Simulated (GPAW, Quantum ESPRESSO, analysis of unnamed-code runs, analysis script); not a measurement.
# Where V_O puts its levels in Li2O (Fm-3m) (Quantum ESPRESSO)

At which Fermi levels does V_O in Li2O (Fm-3m) change its charge? Model: a cell of 81 host atoms with 1 O taken out.

Main program and level: Quantum ESPRESSO 7.5; Quantum ESPRESSO plane-wave DFT, PBEsol, GBRV 1.5 PBEsol potentials.

**1. Starting point**

The cell holds 80 atoms: 54 Li and 26 O. Its edges and angles: a = 9.719 Å, b = 9.719 Å, c = 9.719 Å, α = 60.0°, β = 60.0°, γ = 60.0°. It derives from Li2O (space group Fm-3m). Nearest the centre at fractional (0.667, 0.333, 0.667): Li31 at 1.98 Å, Li44 at 1.98 Å, Li68 at 1.98 Å, Li34 at 1.98 Å, Li62 at 1.98 Å, Li58 at 1.98 Å, Li40 at 1.98 Å, Li71 at 1.98 Å.

As a file:

```xyz
80
Lattice="0.0000 6.8726 6.8726 6.8726 0.0000 6.8726 6.8726 6.8726 0.0000" Properties=species:S:1:pos:R:3 pbc="T T T"
Li    3.4363    3.4363    3.4363
Li    1.1454    1.1454    1.1454
O     0.0000    0.0000    0.0000
Li    5.7272    5.7272    3.4363
Li    3.4363    3.4363    1.1454
O     2.2909    2.2909    0.0000
Li    8.0180    8.0180    3.4363
Li    5.7272    5.7272    1.1454
O     4.5817    4.5817    0.0000
Li    5.7272    3.4363    5.7272
Li    3.4363    1.1454    3.4363
O     2.2909    0.0000    2.2909
Li    8.0180    5.7272    5.7272
Li    5.7272    3.4363    3.4363
O     4.5817    2.2909    2.2909
Li   10.3089    8.0180    5.7272
Li    8.0180    5.7272    3.4363
O     6.8726    4.5817    2.2909
Li    8.0180    3.4363    8.0180
Li    5.7272    1.1454    5.7272
O     4.5817    0.0000    4.5817
Li   10.3089    5.7272    8.0180
Li    8.0180    3.4363    5.7272
O     6.8726    2.2909    4.5817
Li   12.5997    8.0180    8.0180
Li   10.3089    5.7272    5.7272
O     9.1634    4.5817    4.5817
Li    3.4363    5.7272    5.7272
Li    1.1454    3.4363    3.4363
O     0.0000    2.2909    2.2909
Li    5.7272    8.0180    5.7272
Li    3.4363    5.7272    3.4363
O     2.2909    4.5817    2.2909
Li    8.0180   10.3089    5.7272
Li    5.7272    8.0180    3.4363
O     4.5817    6.8726    2.2909
Li    5.7272    5.7272    8.0180
Li    3.4363    3.4363    5.7272
O     2.2909    2.2909    4.5817
Li    8.0180    8.0180    8.0180
Li    5.7272    5.7272    5.7272
O     4.5817    4.5817    4.5817
Li   10.3089   10.3089    8.0180
Li    8.0180    8.0180    5.7272
O     6.8726    6.8726    4.5817
Li    8.0180    5.7272   10.3089
Li    5.7272    3.4363    8.0180
O     4.5817    2.2909    6.8726
Li   10.3089    8.0180   10.3089
Li    8.0180    5.7272    8.0180
O     6.8726    4.5817    6.8726
Li   12.5997   10.3089   10.3089
Li   10.3089    8.0180    8.0180
O     9.1634    6.8726    6.8726
Li    3.4363    8.0180    8.0180
Li    1.1454    5.7272    5.7272
O     0.0000    4.5817    4.5817
Li    5.7272   10.3089    8.0180
Li    3.4363    8.0180    5.7272
O     2.2909    6.8726    4.5817
Li    8.0180   12.5997    8.0180
Li    5.7272   10.3089    5.7272
O     4.5817    9.1634    4.5817
Li    5.7272    8.0180   10.3089
Li    3.4363    5.7272    8.0180
O     2.2909    4.5817    6.8726
Li    8.0180   10.3089   10.3089
Li    5.7272    8.0180    8.0180
O     4.5817    6.8726    6.8726
Li   10.3089   12.5997   10.3089
Li    8.0180   10.3089    8.0180
Li    8.0180    8.0180   12.5997
Li    5.7272    5.7272   10.3089
O     4.5817    4.5817    9.1634
Li   10.3089   10.3089   12.5997
Li    8.0180    8.0180   10.3089
O     6.8726    6.8726    9.1634
Li   12.5997   12.5997   12.5997
Li   10.3089   10.3089   10.3089
O     9.1634    9.1634    9.1634
```

Known beforehand: the electronic dielectric constant, 2.94, and the static one, 7.43, from a response run on this crystal (DFPT, PBEsol, ph.x of Quantum ESPRESSO) at that run's own cell.

The cell's shortest repeat is 9.7 Å.

**2. Quantum ESPRESSO: the charge states**

Each charge needs its own total energy at its own relaxed structure. The first state starts from small random displacements of the atoms near the defect, and the others from the structure of a charge already relaxed. A uniform background keeps charged cells neutral.

Method: Quantum ESPRESSO plane-wave DFT, PBEsol, GBRV 1.5 PBEsol potentials. One state in full; the table below says how the others differ.

pw.in

```
&CONTROL
  calculation = 'relax'
  prefix = 'pwscf'
  outdir = './tmp'
  pseudo_dir = './pseudo'
  tprnfor = .true.
  disk_io = 'low'
  nstep = 70
  forc_conv_thr = 0.00078
  etot_conv_thr = 0.0001
/
&SYSTEM
  ibrav = 0
  nat = 80
  ntyp = 2
  ecutwfc = 40
  ecutrho = 324
  nbnd = 162
  occupations = 'fixed'
  tot_charge = 2
  nosym = .true.
/
&ELECTRONS
  conv_thr = 8d-08
  electron_maxstep = 100
  mixing_beta = 0.5
/
&IONS
  ion_dynamics = 'bfgs'
/
ATOMIC_SPECIES
Li     6.9400 li_pbesol_v1.4.uspp.F.UPF
O     15.9990 o_pbesol_v1.2.uspp.F.UPF
CELL_PARAMETERS angstrom
   0.0000000000    6.8725859232    6.8725859232
   6.8725859232    0.0000000000    6.8725859232
   6.8725859232    6.8725859232    0.0000000000
ATOMIC_POSITIONS crystal
Li     0.2500000000    0.2500000000    0.2500000000
Li     0.0833333333    0.0833333333    0.0833333333
[... 28 atom lines left out ...]
Li     0.5810812640    0.2507230988    0.5889023042
[... 2 atom lines left out ...]
Li     0.5837239652    0.2554778749    0.9153982967
[... 5 atom lines left out ...]
Li     0.5799018582    0.5795164591    0.5873555612
[... 3 atom lines left out ...]
Li     0.4182070366    0.4214438477    0.7488135080
O      0.3394774436    0.3322481299    0.6649136475
[... 12 atom lines left out ...]
Li     0.9115721508    0.2496400089    0.5836141385
[... 3 atom lines left out ...]
Li     0.7441292400    0.0844598424    0.7540956282
O      0.6662095032    0.0020256127    0.6707500701
[... 2 atom lines left out ...]
O      0.6642214522    0.3367671982   -0.0046578880
[... 1 atom line left out ...]
Li     0.7469679171    0.4227631290    0.4141664542
[... 2 atom lines left out ...]
Li     0.7481135813    0.4165285681    0.7558755263
[... 8 atom lines left out ...]
O      0.6626355181    0.6645504011    0.6671610679
K_POINTS crystal
1
0.25 0.25 0.25 1.0
```

pp_potential.in

```
&INPUTPP
  prefix = 'pwscf'
  outdir = './tmp'
  filplot = 'potential.dat'
  plot_num = 11
/
&PLOT
  nfile = 1
  filepp(1) = 'potential.dat'
  iflag = 3
  output_format = 6
  fileout = 'potential.cube'
/
```

On the command line:

```
$ OMP_NUM_THREADS=1 mpirun -n 4 pw.x -in pw.in > pw.out
$ OMP_NUM_THREADS=1 mpirun -n 4 pp.x -in pp_potential.in > pp_potential.out
```

Log:

```text
[shortened: banners, details of potentials and solvers, and blank lines are left out]
     one sub-group per band group will be used
     scalapack distributed-memory algorithm (size of sub-group:  2*  2 procs)
     bravais-lattice index     =            0
     lattice parameter (alat)  =      18.3668  a.u.
     unit-cell volume          =    4381.1400 (a.u.)^3
     number of atoms/cell      =           80
     number of atomic types    =            2
     number of electrons       =       316.00
     number of Kohn-Sham states=          162
     kinetic-energy cutoff     =      40.0000  Ry
     charge density cutoff     =     324.0000  Ry
     scf convergence threshold =      8.0E-08
     mixing beta               =       0.5000
     number of iterations used =            8  plain     mixing
     energy convergence thresh.=      1.0E-04
     force convergence thresh. =      7.8E-04
     Exchange-correlation= SLA  PW   PSX  PSC
                           (   1   4  10   8   0   0   0)
     nstep                     =           70
     crystal axes: (cart. coord. in units of alat)
               a(1) = (   0.000000   0.707107   0.707107 )
               a(2) = (   0.707107   0.000000   0.707107 )
               a(3) = (   0.707107   0.707107   0.000000 )
     PseudoPot. # 1 for Li read from file:
     li_pbesol_v1.4.uspp.F.UPF
     Pseudo is Ultrasoft, Zval =  3.0
     PseudoPot. # 2 for O  read from file:
     o_pbesol_v1.2.uspp.F.UPF
     Pseudo is Ultrasoft + core correction, Zval =  6.0
[...]
atomic species   valence    mass     pseudopotential
     Li                3.00     6.94000     Li( 1.00)
     O                 6.00    15.99900     O ( 1.00)
[...]
Total force =     0.005202     Total SCF correction =     0.000035
[...]
number of scf cycles    =  13
     number of bfgs steps    =  12
     energy             old  =   -1621.4722034875 Ry
     energy             new  =   -1621.4722721599 Ry
     CASE: energy            _new < energy            _old
     new trust radius        =       0.0041550444 bohr
[...]
ATOMIC_POSITIONS (crystal)
Li               0.2507225594        0.2492862294        0.2507089883
[...]
Self-consistent Calculation
     iteration #  1     ecut=    40.00 Ry     beta= 0.50
     total energy              =   -1621.47231112 Ry
     estimated scf accuracy    <       0.00003247 Ry
     iteration #  2     ecut=    40.00 Ry     beta= 0.50
[...]
total energy              =   -1621.47231787 Ry
     estimated scf accuracy    <          3.7E-09 Ry
     iteration #  6     ecut=    40.00 Ry     beta= 0.50
[...]
k = 0.1768 0.1768 0.1768 ( 18717 PWs)   bands (ev):
   -39.6407 -39.6223 -39.6191 -39.6150 -39.5995 -39.5971 -39.5942 -39.5783
[...]
highest occupied, lowest unoccupied level (ev):     2.7165    5.4142
!    total energy              =   -1621.47231787 Ry
     estimated scf accuracy    <          6.6E-10 Ry
[...]
convergence has been achieved in   6 iterations
     Forces acting on atoms (cartesian axes, Ry/au):
     atom    1 type  1   force =    -0.00005907   -0.00016044    0.00004898
[...]
Total force =     0.003398     Total SCF correction =     0.000036
[...]
bfgs converged in  14 scf cycles and  13 bfgs steps
[...]
End of BFGS Geometry Optimization
     Final energy             =   -1621.4723178720 Ry
[...]
ATOMIC_POSITIONS (crystal)
Li               0.2507225594        0.2492862294        0.2507089883
[...]
JOB DONE.
```

Elapsed: 15 min, on 4 MPI ranks of Arm Neoverse V1, shared host; peak memory 2.1 GiB; 58 min of CPU time.

The runs, on 4 MPI ranks of Arm Neoverse V1, shared host:

| charge | moment held (μB) | k-points | occupations | outcome | force calls | largest force component (eV/Å) | time |
| --- | --- | --- | --- | --- | --- | --- | --- |
| +2 | no spin | one point at (¼, ¼, ¼) | fixed | converged | 14 | 0.017 | 15 min |
| 0 | no spin | one point at (¼, ¼, ¼) | fixed | converged | 14 | 0.017 | 14 min |
| −1 | 1 | one point at (¼, ¼, ¼) | fixed | converged | 13 | 0.020 | 26 min |
| +1 | 1 | one point at (¼, ¼, ¼) | fixed | converged | 10 | 0.019 | 21 min |

**3. Corrections and levels**

A charged cell interacts with its periodic copies and the background. The energy of a point charge, screened by the host's static dielectric constant, removes the leading part. The potential at far atoms (Gaussian weight of 0.7 Å), less the host's and less the model's, gives a shift, which enters times the charge.

The host is the defect-free supercell at the same k-points; band edges come from the unit cell, dense mesh. Chemical potentials: Li (bcc) and O (O2 molecule), in the same program.

Quantum ESPRESSO, by state, in eV:

| charge | moment (μB) | energy over the host, electrons at the valence top | point-charge term | shift at far sites | its spread | correction |
| --- | --- | --- | --- | --- | --- | --- |
| +2 | 0 | 438.406 | 1.294 | -0.211 | 0.081 | 0.872 |
| 0 | 0 | 443.055 | 0.000 | -0.141 | 0.024 | 0.000 |
| −1 | 1 | 448.258 | 0.323 | -0.056 | 0.026 | 0.379 |
| +1 | 1 | 440.353 | 0.323 | -0.156 | 0.044 | 0.168 |

Potentials at atomic sites for charge +2, some of the atoms:

| atom | distance from the model charge, at the starting site (Å) | potential less the host's (eV) | point-charge model (eV) |
| --- | --- | --- | --- |
| Li58 | 2.298 | -0.414 | -0.461 |
| Li44 | 2.307 | -0.410 | -0.455 |
| O69 | 3.219 | -0.159 | -0.044 |
| O80 | 3.222 | -0.155 | -0.044 |
| Li59 | 3.848 | -0.098 | 0.105 |
| Li7 | 3.852 | -0.094 | 0.105 |
| Li8 | 3.854 | -0.097 | 0.106 |
| Li64 | 3.855 | -0.097 | 0.106 |
| Li56 | 3.857 | -0.095 | 0.106 |
| O30 | 4.600 | -0.162 | 0.219 |
| Li17 | 4.991 | 0.039 | 0.180 |
| Li26 | 4.994 | 0.044 | 0.180 |
| Li22 | 4.995 | 0.041 | 0.180 |
| O12 | 5.609 | 0.009 | 0.218 |
| Li32 | 5.947 | 0.091 | 0.226 |
| Li72 | 5.959 | -0.068 | 0.267 |

Levels between the charges obtained, the lowest state of each, in eV from the valence top:

| level | corrected | uncorrected |
| --- | --- | --- |
| (+2/+1) | 1.243 | 1.948 |
| (+1/0) | 2.535 | 2.702 |
| (0/−1) | 5.582 | 5.203 |

Limit set by the element alone; other compounds of these elements are not counted. Chemical potentials from the elements' reference states: Li 0.00 eV, O -5.64 eV. Formation energies (Li-rich), with the Fermi level at the valence top and at the conduction bottom (gap 4.89 eV):

| charge | at valence top (eV) | at conduction bottom (eV) | correction included (eV) |
| --- | --- | --- | --- |
| +2 | -2.81 | 6.97 | 0.87 |
| +1 | -1.57 | 3.32 | 0.17 |
| 0 | 0.97 | 0.97 | 0.00 |
| −1 | 6.55 | 1.66 | 0.38 |

Fermi level (eV), lowest formation energy (eV) and a bar from the least value:
```
     0.00      -2.81 
     0.44      -1.92 #######
     0.89      -1.03 ##############
     1.33      -0.24 ####################
     1.78       0.21 ########################
     2.22       0.65 ############################
     2.67       0.97 ##############################
     3.11       0.97 ##############################
     3.56       0.97 ##############################
     4.00       0.97 ##############################
     4.45       0.97 ##############################
     4.89       0.97 ##############################
```

Limit set by the element alone; other compounds of these elements are not counted. Chemical potentials from the elements' reference states: O 0.00 eV, Li -2.82 eV. Formation energy by charge state (O-rich; gap 4.89 eV):

| charge | at valence top (eV) | at conduction bottom (eV) | correction included (eV) |
| --- | --- | --- | --- |
| +2 | 2.83 | 12.61 | 0.87 |
| +1 | 4.07 | 8.96 | 0.17 |
| 0 | 6.61 | 6.61 | 0.00 |
| −1 | 12.19 | 7.30 | 0.38 |

(Fermi level (eV), lowest formation energy (eV)): (0.00, 2.83), (0.44, 3.72), (0.89, 4.61), (1.33, 5.40), (1.78, 5.85), (2.22, 6.29), (2.67, 6.61), (3.11, 6.61), (3.56, 6.61), (4.00, 6.61), (4.45, 6.61), (4.89, 6.61)

**4. What came out**

| Quantity | Value |
| --- | --- |
| gap of the host | 4.89 eV |
| level (plus 2/plus 1) | 1.24 eV above the valence top |
| level (plus 1/0) | 2.53 eV above the valence top |
| formation energy at charge plus 2, Fermi level at the valence top, the exchanged atoms from their elements | 2.83 eV |
| formation energy at charge plus 1, Fermi level at the valence top, the exchanged atoms from their elements | 4.07 eV |
| formation energy at charge 0, Fermi level at the valence top, the exchanged atoms from their elements | 6.61 eV |

**Reading.** With Quantum ESPRESSO, V_O has (+2/+1) at 1.24 and (+1/0) at 2.53 eV above the valence top, in a gap of 4.89 eV (charges −1 to +2 were run). The largest correction, 0.872 eV at charge +2, is 1.294 eV from the point charge and -0.422 eV from the shift. Of the steps between neighbouring charges, (0/−1) (5.58 eV) lies outside the gap. Where such a step puts a carrier into a host band, it costs more at these k-points than at the band edge (no band-filling term is applied), and its value means little; where the carrier stays bound, the too small gap or a large relaxation puts the step outside. At charge −1 the highest filled level, taken at these k-points, reaches the height of the host's conduction bottom or passes it, so a bound state there is at best a resonance with the band. The potential shift scatters over the far sites; times the charge that is up to 0.16 eV, a measure of how far the corrections hold. Under Li-rich conditions the lowest formation energy of the charges run is negative for Fermi levels from 0.00 to 1.57 eV. The elemental reference is the O2 molecule, taken at 0 K, with no correction of the binding and no zero-point energy. What this leaves open: one k-point off the zone centre stands for the whole zone; PBEsol makes the gap too small and tends to spread out bound carriers.

[Logs are printed without paths, hosts, clocks, repeated set-up lines and the standing remarks that a program may print on its own settings, such as how far it seeks lower states.]

[Hosts, paths, dates, database ids (printed as entryN), source tags and the programs' standing remarks are cut or masked in the printed files.]

[Where a table of states has a column of steps, it counts the stored structures, which are thinned; the runs took as many ionic steps or more.]

[For some hosts the program warned that the k-mesh of the response run may be too coarse for force constants and the static dielectric constant; such warnings are not shown here.]
